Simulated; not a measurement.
**Magnetic state of Gd2CBr from several starts**

A self-consistent run ends on one state, which hangs on the start. Several orders of Gd2CBr are therefore started and their energies compared.

Program: an electronic-structure code. Level of theory: PBEsol with U = 6 eV on Gd f; plane-wave spin-polarised DFT, collinear, default PAW files, self-consistent single point. Results are calculated unless marked as measured.

### 1. The structure

Symmetry: P6_3/mmc, No. 194, hexagonal system. The conventional cell has a = 3.736 Å, b = 3.736 Å, c = 14.272 Å, α = 90.00°, β = 90.00°, γ = 120.00°. Nearest to Gd lie 3 C at 2.51 Å and 3 Br at 3.14 Å. Nearest to C lie 6 Gd at 2.51 Å. Nearest to Br lie 6 Gd at 3.14 Å. Farther neighbours and most contacts between anions are not listed.

### 2. Start 1: ferro ++++

The first start has every moment pointing the same way.

Input file input.yaml:

```yaml
crystal:
  lattice:
    - [3.735861142, 0.0, 0.0]
    - [-1.867930571, 3.235350654, 0.0]
    - [0.0, 0.0, 14.27215473]
  atoms:
    - { symbol: Gd, position: [0.33333333, 0.66666667, 0.09007068], spin: 7.0 }
    - { symbol: Gd, position: [0.66666667, 0.33333333, 0.59007068], spin: 7.0 }
    - { symbol: Gd, position: [0.66666667, 0.33333333, 0.90992932], spin: 7.0 }
    - { symbol: Gd, position: [0.33333333, 0.66666667, 0.40992932], spin: 7.0 }
    - { symbol: C, position: [0.0, 0.0, 0.0] }
    - { symbol: C, position: [0.0, 0.0, 0.5] }
    - { symbol: Br, position: [0.33333333, 0.66666667, 0.75] }
    - { symbol: Br, position: [0.66666667, 0.33333333, 0.25] }
magnetization:
  spin_polarized: true
kpoints:
  mp_grid: { grid: [14, 14, 4] }
hamiltonian:
  xc: pbesol
  hubbard:
    sites: [{ species: Gd, l: f, u_eff: 6.0 }]
    projectors: ortho-atomic
scf:
  occupations: { method: fermi_dirac, width: 0.1 }
  lower_state_search: "off"
checkpoint:
  write: ground.run
  compress: false
  write_wavefunctions: false
  write_every: 100000
```

Run with:

```sh
$ dft run input.yaml --threads 4 --pin off --max-ram 8192MiB --backend cpu --events-out ev --progress --plain --runs-dir out
```

Numbers of over 12 decimals in the logs are rounded to 6 here.

Output:

```text
Engine: dft, aarch64-unknown-linux-gnu
Pseudopotentials: kind: paw
Pseudopotential: Gd, paw, valence charge 18, recommended cutoff 420 eV (normal), Gd.paw
Pseudopotential: C, paw, valence charge 4, recommended cutoff 420 eV (normal), C.paw
Pseudopotential: Br, paw, valence charge 7, recommended cutoff 420 eV (normal), Br.paw
Functional definition: PBEsol
  exchange = pbesol_x
  correlation = pbesol_c
Crystal: 8 atoms, lattice volume = 172.505 Å³
Basis set: ecut = 420 eV, 3383 PW (Γ)
Bands: 74, of which v1, the nominal top of the filled ones, is band 47 counted from 1 (46 counted from 0)
Symmetry: 24 space group operations
Space group: P63/mmc (ITA 194), of the structure as read, at distance tolerance 5.6e-5 Å
Magnetic group: BNS 194.263 (UNI 1493), of the structure as read, at distance tolerance 5.6e-5 Å
k-points: 72 of 784
Non-local potential: Gd, projectors of the file, l = 0: 3, l = 1: 2, l = 2: 2, l = 3: 3
Non-local potential: C, projectors of the file, l = 0: 2, l = 1: 2, l = 2: 1
Non-local potential: Br, projectors of the file, l = 0: 2, l = 1: 2, l = 2: 2
PAW form: soft (Blöchl's): semilocal exchange-correlation on the pseudo side does not see the compensation charge
PAW frozen core: Gd, regenerated for the run's functional, and the local potential with it (the file was generated under x = pbe(κ = 0.804, μ = 0.219515), c = pbe(β = 0.066725))
PAW frozen core: C, regenerated for the run's functional, and the local potential with it (the file was generated under x = pbe(κ = 0.804, μ = 0.219515), c = pbe(β = 0.066725))
PAW frozen core: Br, regenerated for the run's functional, and the local potential with it (the file was generated under x = pbe(κ = 0.804, μ = 0.219515), c = pbe(β = 0.066725))
PAW one-centre angular grid: Gd, 590 points (default); XC on 64 Gauss nodes
PAW one-centre angular grid: C, 110 points (default); XC on 64 Gauss nodes
PAW one-centre angular grid: Br, 110 points (default); XC on 64 Gauss nodes
Initial density: superposition of atomic densities (chi_scale 0.1, normalization cell, long waves kept (reshape's long-wave potential 0.19 eV rms))
Starting moments: Σ|m| = 28 μB on 4 of 8 sites
Initial wavefunctions: pseudopotential atomic-orbital guess
Functional: x = pbesol(κ = 0.804, μ = 0.123457), c = pbesol(β = 0.046)
SCF iter   1: F=—  HF=-42897.192208 eV  |F-HF|=—  |Δ(HF+E_count)|=         —  Δρ=2.59e-1 (↑2.23e-1 ↓2.59e-1)  dr2=1.90e2  dr2_m=8.48e1  M=30.229 μB ∫|m|=30.822 μB  β_m=1.00  ethr=3.10e-3  ⟨swp⟩=7.0  Hψ=44107  notcnv=0  defer=21
preconditioner: auto → Kerker (q_TF=auto, 2.466 Å⁻¹)  [metal: Δε(μ)=0.008 eV  Ē_g=12.948 eV  σ=0.100 eV  W_gap=0.02  n_scr=52 (ndim 8)  ℏωp=26.2 eV  f_vac=0.000  D(μ)=4.83/eV (n_scr^D=40)]
spin=Collinear: Kerker preconditioning applied to the charge; magnetization (m = ρ↑ − ρ↓) channel mixes plain (no charge-response kernel on spin).
SCF iter   2: F=—  HF=-42870.375033 eV  |F-HF|=—  |Δ(HF+E_count)|=    2.68e1  Δρ=4.70e-2 (↑3.60e-2 ↓4.70e-2)  dr2=6.67e1  dr2_m=5.04e-1  M=28.960 μB ∫|m|=29.596 μB  β_m=1.00  ethr=3.10e-3  ⟨swp⟩=3.7  Hψ=25089  notcnv=0  defer=258
SCF iter   3: F=—  HF=-42875.607740 eV  |F-HF|=—  |Δ(HF+E_count)|=    5.23e0  Δρ=1.78e-2 (↑1.78e-2 ↓1.72e-2)  dr2=1.26e1  dr2_m=1.16e-2  M=28.813 μB ∫|m|=29.478 μB  β_m=1.00  ethr=3.10e-3  ⟨swp⟩=4.1  Hψ=25463  notcnv=0  defer=451
SCF iter   4: F=—  HF=-42880.858418 eV  |F-HF|=—  |Δ(HF+E_count)|=    5.25e0  Δρ=1.60e-2 (↑1.60e-2 ↓1.52e-2)  dr2=5.35e0  dr2_m=3.67e-3  M=28.909 μB ∫|m|=29.546 μB  β_m=1.00  ethr=3.10e-3  ⟨swp⟩=4.0  Hψ=22415  notcnv=0  defer=476
SCF iter   5: F=—  HF=-42882.756294 eV  |F-HF|=—  |Δ(HF+E_count)|=    1.90e0  Δρ=1.03e-2 (↑1.03e-2 ↓6.91e-3)  dr2=5.27e-1  dr2_m=1.79e-2  M=29.023 μB ∫|m|=29.690 μB  β_m=1.00  ethr=3.10e-3  ⟨swp⟩=5.6  Hψ=29279  notcnv=0  defer=455
SCF iter   6: F=—  HF=-42884.130705 eV  |F-HF|=—  |Δ(HF+E_count)|=    1.37e0  Δρ=6.30e-3 (↑6.30e-3 ↓5.04e-3)  dr2=3.49e-1  dr2_m=4.69e-3  M=29.080 μB ∫|m|=29.786 μB  β_m=1.00  ethr=5.60e-4  ⟨swp⟩=3.5  Hψ=21795  notcnv=0  defer=682
SCF iter   7: F=—  HF=-42884.809478 eV  |F-HF|=—  |Δ(HF+E_count)|=   6.79e-1  Δρ=2.47e-3 (↑2.47e-3 ↓2.20e-3)  dr2=1.23e-1  dr2_m=3.63e-4  M=29.105 μB ∫|m|=29.832 μB  β_m=0.30  ethr=3.71e-4  ⟨swp⟩=3.2  Hψ=18849  notcnv=0  defer=678
Mixer restart at iter 7: flushing history
spin-set hold released at iteration 7 (site moments contracting): the magnetisation degrees of freedom join the quasi-Newton model from the next iteration; the mixer history was flushed
SCF iter   8: F=—  HF=-42885.177974 eV  |F-HF|=—  |Δ(HF+E_count)|=   3.68e-1  Δρ=1.82e-3 (↑1.72e-3 ↓1.82e-3)  dr2=8.94e-2  dr2_m=4.61e-4  M=29.104 μB ∫|m|=29.831 μB  β_m=0.62  ethr=1.31e-4  ⟨swp⟩=2.8  Hψ=16128  notcnv=0  defer=671
SCF iter   9: F=—  HF=-42885.541544 eV  |F-HF|=—  |Δ(HF+E_count)|=   3.64e-1  Δρ=9.43e-4 (↑8.79e-4 ↓9.43e-4)  dr2=2.93e-2  dr2_m=2.83e-4  M=29.112 μB ∫|m|=29.846 μB  β_m=0.68  ethr=9.51e-5  ⟨swp⟩=3.1  Hψ=22217  notcnv=0  defer=670
SCF iter  10: F=—  HF=-42885.538925 eV  |F-HF|=—  |Δ(HF+E_count)|=   2.62e-3  Δρ=8.21e-4 (↑8.21e-4 ↓5.95e-4)  dr2=1.69e-2  dr2_m=1.50e-4  M=29.115 μB ∫|m|=29.854 μB  β_m=0.81  ethr=3.11e-5  ⟨swp⟩=2.4  Hψ=18258  notcnv=0  defer=687
SCF iter  11: F=—  HF=-42885.535909 eV  |F-HF|=—  |Δ(HF+E_count)|=   3.02e-3  Δρ=4.27e-4 (↑4.27e-4 ↓3.51e-4)  dr2=5.71e-3  dr2_m=2.24e-5  M=29.120 μB ∫|m|=29.865 μB  β_m=0.84  ethr=1.79e-5  ⟨swp⟩=2.7  Hψ=16662  notcnv=0  defer=687
SCF iter  12: F=—  HF=-42885.534275 eV  |F-HF|=—  |Δ(HF+E_count)|=   1.63e-3  Δρ=1.17e-4 (↑1.17e-4 ↓1.05e-4)  dr2=4.90e-4  dr2_m=4.32e-6  M=29.121 μB ∫|m|=29.870 μB  β_m=0.92  ethr=6.07e-6  ⟨swp⟩=2.2  Hψ=16187  notcnv=0  defer=687
SCF iter  13: F=—  HF=-42885.534147 eV  |F-HF|=—  |Δ(HF+E_count)|=   1.28e-4  Δρ=6.86e-5 (↑4.35e-5 ↓6.86e-5)  dr2=2.34e-5  dr2_m=6.25e-7  M=29.119 μB ∫|m|=29.868 μB  β_m=0.86  ethr=5.21e-7  ⟨swp⟩=2.2  Hψ=15056  notcnv=0  defer=687
SCF iter  14: F=—  HF=-42885.534148 eV  |F-HF|=—  |Δ(HF+E_count)|=   1.08e-6  Δρ=2.26e-5 (↑2.26e-5 ↓1.81e-5)  dr2=4.29e-6  dr2_m=1.53e-7  M=29.119 μB ∫|m|=29.866 μB  β_m=0.93  ethr=2.49e-8  ⟨swp⟩=2.3  Hψ=15758  notcnv=0  defer=685
SCF iter  15: F=—  HF=-42885.534149 eV  |F-HF|=—  |Δ(HF+E_count)|=   3.06e-7  Δρ=7.77e-6 (↑7.33e-6 ↓7.77e-6)  dr2=7.25e-7  dr2_m=2.59e-8  M=29.118 μB ∫|m|=29.866 μB  β_m=0.97  ethr=4.56e-9  ⟨swp⟩=2.1  Hψ=16848  notcnv=0  defer=685
SCF iter  16: F=-42885.534148 eV  HF=-42885.534149 eV  |F-HF|=2.62e-8  |Δ(HF+E_count)|=   1.47e-9  Δρ=2.09e-6 (↑2.06e-6 ↓2.09e-6)  dr2=5.95e-8  dr2_m=5.62e-10  M=29.118 μB ∫|m|=29.865 μB  ethr=1.06e-10  ⟨swp⟩=12.8  Hψ=63339  notcnv=0
SCF 1 converged in 16 iterations: F = -42885.534148 eV  dr2 = 5.95e-8
  greatest PAW one-centre occupation: 0.998 electrons in one spin orbital (limit 2), on the Gd atom at site 3 (counted from 0), in its partial waves of l = 0
SCF converged after 16 iterations
Magnetization: 29.1180 μB (61.5590 up, 32.4410 down)
Absolute magnetization: 29.8648 μB (∫|ρ↑−ρ↓|, with the PAW one-centre terms)
Spin contamination: 0.0638 ħ² per cell (⟨S²⟩ above its minimum at these occupations)
Per-site moments (μB) at R_I (Å): [(7.007283, 1.035756), (7.007283, 1.035756), (7.007283, 1.035756), (7.007283, 1.035756), (-0.162895, 1.035756), (-0.162895, 1.035756), (-0.013140, 1.295420), (-0.013140, 1.295420)]
Free energy (F): -42885.534148 eV
Harris-Foulkes:  -42885.534149 eV  (|F-HF|=2.62e-8)
Internal energy: -42885.454565 eV  (E = F + TS)
E sigma→0 (E₀):  -42885.494357 eV
Entropy (-TS):   -0.079584 eV (-9.948 meV/atom)
Fermi energy:    12.748425 eV
--- Per-component energies (eV) ---
  E_band       = -86.628147
  E_kinetic    = 2069.038204
  E_local      = -9687.974725  (includes V_loc(G=0)·N_el)
  E_nonlocal   = 1342.134962
  E_hartree    = 4033.672110
  E_xc         = -1553.823731
  E_vxc        = -1347.496342  (∫ρ·V_xc dr)
  E_hubbard    = 0.450474  (on-site DFT+U / exact-exchange correction)
  E_vhub       = -83.357165  (the Hubbard potential's part of the band-sum identity)
  E_paw        = -29973.017108  (= ΣΔE_a)
  E_vpaw       = -446.307597  (= ΣTr[D̂ρ^β])
  E_aug_tail   = 0.000012  (compensation charges beyond the density's cutoff)
  E_ewald      = -9118.806189
  E_core_change = 2.871425  (= ΣΔE_core)
  E_smearing   = -0.079584  (= −TS)
  E_closure    = 0.000000  (closes the sum)
  Σ components = -42885.534148   (vs F -42885.534148, Δ=0.00e0)
Occupation matrices written to <dir>
```

The job ended after 58 s (4 threads of Arm Neoverse V1, shared host; peak memory 1.7 GiB; 3.7 min of CPU time).

Reading the cycles: dr2 is the Hartree energy of the density residual (eV), the measure of convergence; HF is the Harris–Foulkes estimate of the energy, which meets the free energy F at convergence.

Site moment by atom:

```csv
atom,site moment (μB)
Gd1,7.01
Gd2,7.01
Gd3,7.01
Gd4,7.01
C5,-0.16
C6,-0.16
Br7,-0.01
Br8,-0.01
```

The run ends ferromagnetic, with moments up to 7.01 μB.

### 3. Order 2, typed as antiferro +−−+

Now an order with opposed moments, at the same cutoff and smearing.

input.yaml, as its differences from that of step 2:

```diff
@@ -7,4 +7,4 @@
     - { symbol: Gd, position: [0.33333333, 0.66666667, 0.09007068], spin: 7.0 }
-    - { symbol: Gd, position: [0.66666667, 0.33333333, 0.59007068], spin: 7.0 }
-    - { symbol: Gd, position: [0.66666667, 0.33333333, 0.90992932], spin: 7.0 }
+    - { symbol: Gd, position: [0.66666667, 0.33333333, 0.59007068], spin: -7.0 }
+    - { symbol: Gd, position: [0.66666667, 0.33333333, 0.90992932], spin: -7.0 }
     - { symbol: Gd, position: [0.33333333, 0.66666667, 0.40992932], spin: 7.0 }
```

Output:

```text
[...]
Crystal: 8 atoms, lattice volume = 172.505 Å³
Basis set: ecut = 420 eV, 3383 PW (Γ)
Bands: 74, of which v1, the nominal top of the filled ones, is band 47 counted from 1 (46 counted from 0)
Symmetry: 12 space group operations
[...]
k-points: 72 of 784 (time reversal used)
[...]
Starting moments: Σ|m| = 28 μB on 4 of 8 sites
Starting magnetic order: antiferromagnet; an inversion exchanges its spin sublattices: spin-degenerate at every k-point
[...]
SCF iter   1: F=—  HF=-42897.854903 eV  |F-HF|=—  |Δ(HF+E_count)|=         —  Δρ=2.41e-1 (↑2.41e-1 ↓2.41e-1)  dr2=1.94e2  dr2_m=8.46e1  M=-0.000 μB ∫|m|=30.614 μB  β_m=1.00  ethr=3.10e-3  ⟨swp⟩=7.0  Hψ=46915  notcnv=0  defer=26
[...]
SCF iter  16: F=-42885.446054 eV  HF=-42885.446054 eV  |F-HF|=7.42e-10  |Δ(HF+E_count)|=   6.59e-8  Δρ=1.69e-6 (↑1.44e-6 ↓1.69e-6)  dr2=2.13e-8  dr2_m=4.12e-10  M=-0.000 μB ∫|m|=28.935 μB  ethr=1.06e-10  ⟨swp⟩=14.0  Hψ=67064  notcnv=0
SCF 1 converged in 16 iterations: F = -42885.446054 eV  dr2 = 2.13e-8
[...]
SCF converged after 16 iterations
Magnetization: -0.0000 μB (47.0000 up, 47.0000 down)
Absolute magnetization: 28.9351 μB (∫|ρ↑−ρ↓|, with the PAW one-centre terms)
[...]
Per-site moments (μB) at R_I (Å): [(6.967694, 1.035756), (-6.967696, 1.035756), (-6.967696, 1.035756), (6.967694, 1.035756), (2.298630849277025e-7, 1.035756), (2.2986308462428783e-7, 1.035756), (0.015001, 1.295420), (-0.015001, 1.295420)]
Free energy (F): -42885.446054 eV
[...]
Internal energy: -42885.335929 eV  (E = F + TS)
E sigma→0 (E₀):  -42885.390991 eV
Entropy (-TS):   -0.110125 eV (-13.766 meV/atom)
Fermi energy:    12.705458 eV
[...]
Occupation matrices written to <dir>
```

Elapsed: 1.8 min, on 4 threads; peak memory 1.8 GiB.

Site moment by atom:

```csv
atom,site moment (μB)
Gd1,6.97
Gd2,-6.97
Gd3,-6.97
Gd4,6.97
C5,0.00
C6,0.00
Br7,0.02
Br8,-0.02
```

The run ends antiferromagnetic, with moments up to 6.97 μB, 11.0 meV an atom above the first run in free energy.

### 4. Start 3: antiferro q=(0,1/2,1/2) +−+−−++−

Wavevectors q are in fractions of the reciprocal vectors of the first cell as typed.

This order needs a doubled cell of 16 atoms.

input.yaml, the sections that differ from step 3:

```yaml
crystal:
  lattice:
    - [3.735861142, 0.0, 0.0]
    - [-3.735861142, 6.470701308, 0.0]
    - [-1.867930571, 3.235350654, 14.27215473]
  atoms:
    - { symbol: Gd, position: [0.33333333, 0.288297995, 0.09007068], spin: 7.0 }
    - { symbol: Gd, position: [0.33333333, 0.788297995, 0.09007068], spin: -7.0 }
    - { symbol: Gd, position: [0.66666667, 0.871631325, 0.59007068], spin: 7.0 }
    - { symbol: Gd, position: [0.66666667, 0.371631325, 0.59007068], spin: -7.0 }
    - { symbol: Gd, position: [0.66666667, 0.711702005, 0.90992932], spin: -7.0 }
    - { symbol: Gd, position: [0.66666667, 0.211702005, 0.90992932], spin: 7.0 }
    - { symbol: Gd, position: [0.33333333, 0.128368675, 0.40992932], spin: 7.0 }
    - { symbol: Gd, position: [0.33333333, 0.628368675, 0.40992932], spin: -7.0 }
    - { symbol: C, position: [0.0, 0.0, 0.0] }
    - { symbol: C, position: [0.0, 0.5, 0.0] }
    - { symbol: C, position: [0.0, 0.75, 0.5] }
    - { symbol: C, position: [0.0, 0.25, 0.5] }
    - { symbol: Br, position: [0.33333333, 0.958333335, 0.75] }
    - { symbol: Br, position: [0.33333333, 0.458333335, 0.75] }
    - { symbol: Br, position: [0.66666667, 0.041666665, 0.25] }
    - { symbol: Br, position: [0.66666667, 0.541666665, 0.25] }
kpoints:
  mp_grid: { grid: [13, 13, 13] }
# magnetization, hamiltonian, scf, checkpoint: as in step 3
```

Output:

```text
[... 8 set-up lines as in the run before ...]
Error: memory limit exceeded: the `cold-start seed` phase needs 16.52 GiB against the run's memory maximum of 8.00 GiB; largest carriers: wavefunctions 10.13 GiB, hubbard atomic tables 5.79 GiB, unmodelled-tail allowance 0.36 GiB, plane-wave basis 0.14 GiB, ion tables 0.07 GiB; a later phase of this entry needs more than this one; wavefunction blocks cannot be spilled: the DFT+U terms tabulate every k-point at once
with nothing else changed it takes a maximum of at least 16.52 GiB, with nothing to spare, and 18.17 GiB leaves up to a tenth: --max-ram 18.17GiB where that set the maximum, else more of the term that did, and with no share typed, where 18.17 GiB is over 0.88 of the host's memory or its container's limit, a share of 0.88 or more that holds the maximum too (--max-ram-frac F), where one does; The budget is ten eleventh [...]
```

Elapsed: 40 s, on 4 threads; peak memory 6.3 GiB.

The program refused the input before any cycle.

The program's message: “Error: memory limit exceeded: the `cold-start seed` phase needs 16.52 GiB against the run's memory maximum of 8.00 GiB; largest carriers: wavefunctions 10.13 GiB, hubbard atomic tables 5.79 GiB, unmod …”

The program's reason: memory limit exceeded: the `cold-start seed` phase needs 16.52 GiB against the run's memory maximum of 8.00 GiB.

### 5. Run 4 (antiferro q=(0,1/2,0) +−+−+−−+)

The cell is doubled to 16 atoms to hold this order.

input.yaml, the sections that differ from step 4:

```yaml
crystal:
  lattice:
    - [3.735861142, 0.0, 0.0]
    - [-3.735861142, 6.470701308, 0.0]
    - [0.0, 0.0, 14.27215473]
  atoms:
    - { symbol: Gd, position: [0.33333333, 0.333333335, 0.09007068], spin: 7.0 }
    - { symbol: Gd, position: [0.33333333, 0.833333335, 0.09007068], spin: -7.0 }
    - { symbol: Gd, position: [0.66666667, 0.166666665, 0.59007068], spin: 7.0 }
    - { symbol: Gd, position: [0.66666667, 0.666666665, 0.59007068], spin: -7.0 }
    - { symbol: Gd, position: [0.66666667, 0.166666665, 0.90992932], spin: 7.0 }
    - { symbol: Gd, position: [0.66666667, 0.666666665, 0.90992932], spin: -7.0 }
    - { symbol: Gd, position: [0.33333333, 0.333333335, 0.40992932], spin: -7.0 }
    - { symbol: Gd, position: [0.33333333, 0.833333335, 0.40992932], spin: 7.0 }
    - { symbol: C, position: [0.0, 0.0, 0.0] }
    - { symbol: C, position: [0.0, 0.5, 0.0] }
    - { symbol: C, position: [0.0, 0.0, 0.5] }
    - { symbol: C, position: [0.0, 0.5, 0.5] }
    - { symbol: Br, position: [0.33333333, 0.333333335, 0.75] }
    - { symbol: Br, position: [0.33333333, 0.833333335, 0.75] }
    - { symbol: Br, position: [0.66666667, 0.166666665, 0.25] }
    - { symbol: Br, position: [0.66666667, 0.666666665, 0.25] }
kpoints:
  mp_grid: { grid: [14, 7, 4] }
# magnetization, hamiltonian, scf, checkpoint: as in step 4
```

Output:

```text
[... 8 set-up lines as in the run before ...]
Crystal: 16 atoms, lattice volume = 345.010 Å³
Basis set: ecut = 420 eV, 6759 PW (Γ)
[...]
SCF iter  13: F=—  HF=-85770.930318 eV  |F-HF|=—  |Δ(HF+E_count)|=   2.34e-4  Δρ=5.02e-5 (↑5.02e-5 ↓5.02e-5)  dr2=4.06e-5  dr2_m=3.99e-7  M=0.000 μB ∫|m|=57.974 μB  β_m=0.86  ethr=4.88e-7  ⟨swp⟩=2.6  Hψ=27412  notcnv=0  defer=3656
SCF iter  14: F=—  HF=-85770.930091 eV  |F-HF|=—  |Δ(HF+E_count)|=   2.28e-4  Δρ=1.84e-5 (↑1.84e-5 ↓1.84e-5)  dr2=1.03e-5  dr2_m=4.43e-8  M=0.000 μB ∫|m|=57.973 μB  β_m=0.93  ethr=2.16e-8  ⟨swp⟩=2.2  Hψ=21883  notcnv=0  defer=3641
SCF iter  15: F=—  HF=-85770.930091 eV  |F-HF|=—  |Δ(HF+E_count)|=   1.71e-7  Δρ=6.85e-6 (↑6.85e-6 ↓6.85e-6)  dr2=1.37e-6  dr2_m=1.01e-8  M=0.000 μB ∫|m|=57.973 μB  β_m=0.97  ethr=5.46e-9  ⟨swp⟩=2.0  Hψ=25089  notcnv=0  defer=3641
```

Wall time 6.5 min (4 threads); peak memory 7.1 GiB.

Residual by cycle:

cycle, log10 residual and a bar from the least value:
```
        1        2.6 ##############################
        2        2.1 ############################
        4        1.0 ########################
        5        0.1 #####################
        6       -0.1 ####################
        7       -0.5 ###################
        9       -1.2 #################
       10       -1.5 ################
       11       -1.9 ##############
       12       -3.0 ##########
       14       -5.0 ###
       15       -5.9
```

The run was cut off at its time limit.

After 15 cycles the residual stands at 1.4e-6.

### 6. Energies of the orders

Lowest of the starts tried; no proof of the ground state. Ranking, by row:

```csv
typed order,final state,order kept,energy over the lowest (meV an atom),energy (meV a magnetic atom),largest moment (μB),net moment (μB a cell),atoms
ferro ++++,ferromagnetic,yes,0,0,7.007,29.12,8
antiferro +--+,antiferromagnetic,yes,11.01,22.02,6.968,0,8
```

### 7. Results

```
lowest state found                : ferromagnetic (typed ferro ++++)
largest site moment in that state : 7.01 μB
net moment a cell in that state   : 29.1 μB
next state                        : antiferromagnetic, 22.0 meV a magnetic atom higher
```

In words: Of the runs that finished, the ferromagnetic state from the start «ferro ++++» lies lowest, with moments up to 7.01 μB, 22 meV a magnetic atom below the next, an antiferromagnetic state. The moments on Gd change by no more than 1 % between the orders, so they keep their size. Not in the ranking, since the run did not finish: «antiferro q=(0,1/2,1/2) +−+−−++−» and «antiferro q=(0,1/2,0) +−+−+−−+». These are free energies at a smearing of 0.1 eV; extrapolated to zero width the step to the next state is 25.8 meV a magnetic atom.

To bear in mind: Only free energies at a smearing of 0.1 eV are compared; with states at the Fermi level the differences shift at zero width. Only 2 distinct end states were reached, which is no proof of the ground state: further patterns and wavevectors are not in the ranking. The cell is a computed entry of a database, at its computed volume; whether it is the phase that this substance takes at low temperature was not checked, so the results belong to this structure alone. The program's own search for lower states was off in the run that this rests on. The 4f shell is half filled, so it carries no orbital moment to first order.

[Logs and program files are shortened in this print: banners, set-up blocks, solver, clock and traceback lines can be left out without a mark of their own.]

[Logs are printed without paths, hosts, clocks, repeated set-up lines and the standing remarks that a program may print on its own settings, such as how far it seeks lower states.]

[Hosts, paths, dates, database ids (printed as entryN), source tags and the programs' standing remarks are cut or masked in the printed files.]

[Where a cell is said to come from a database of computed structures, the database is the Materials Project.]
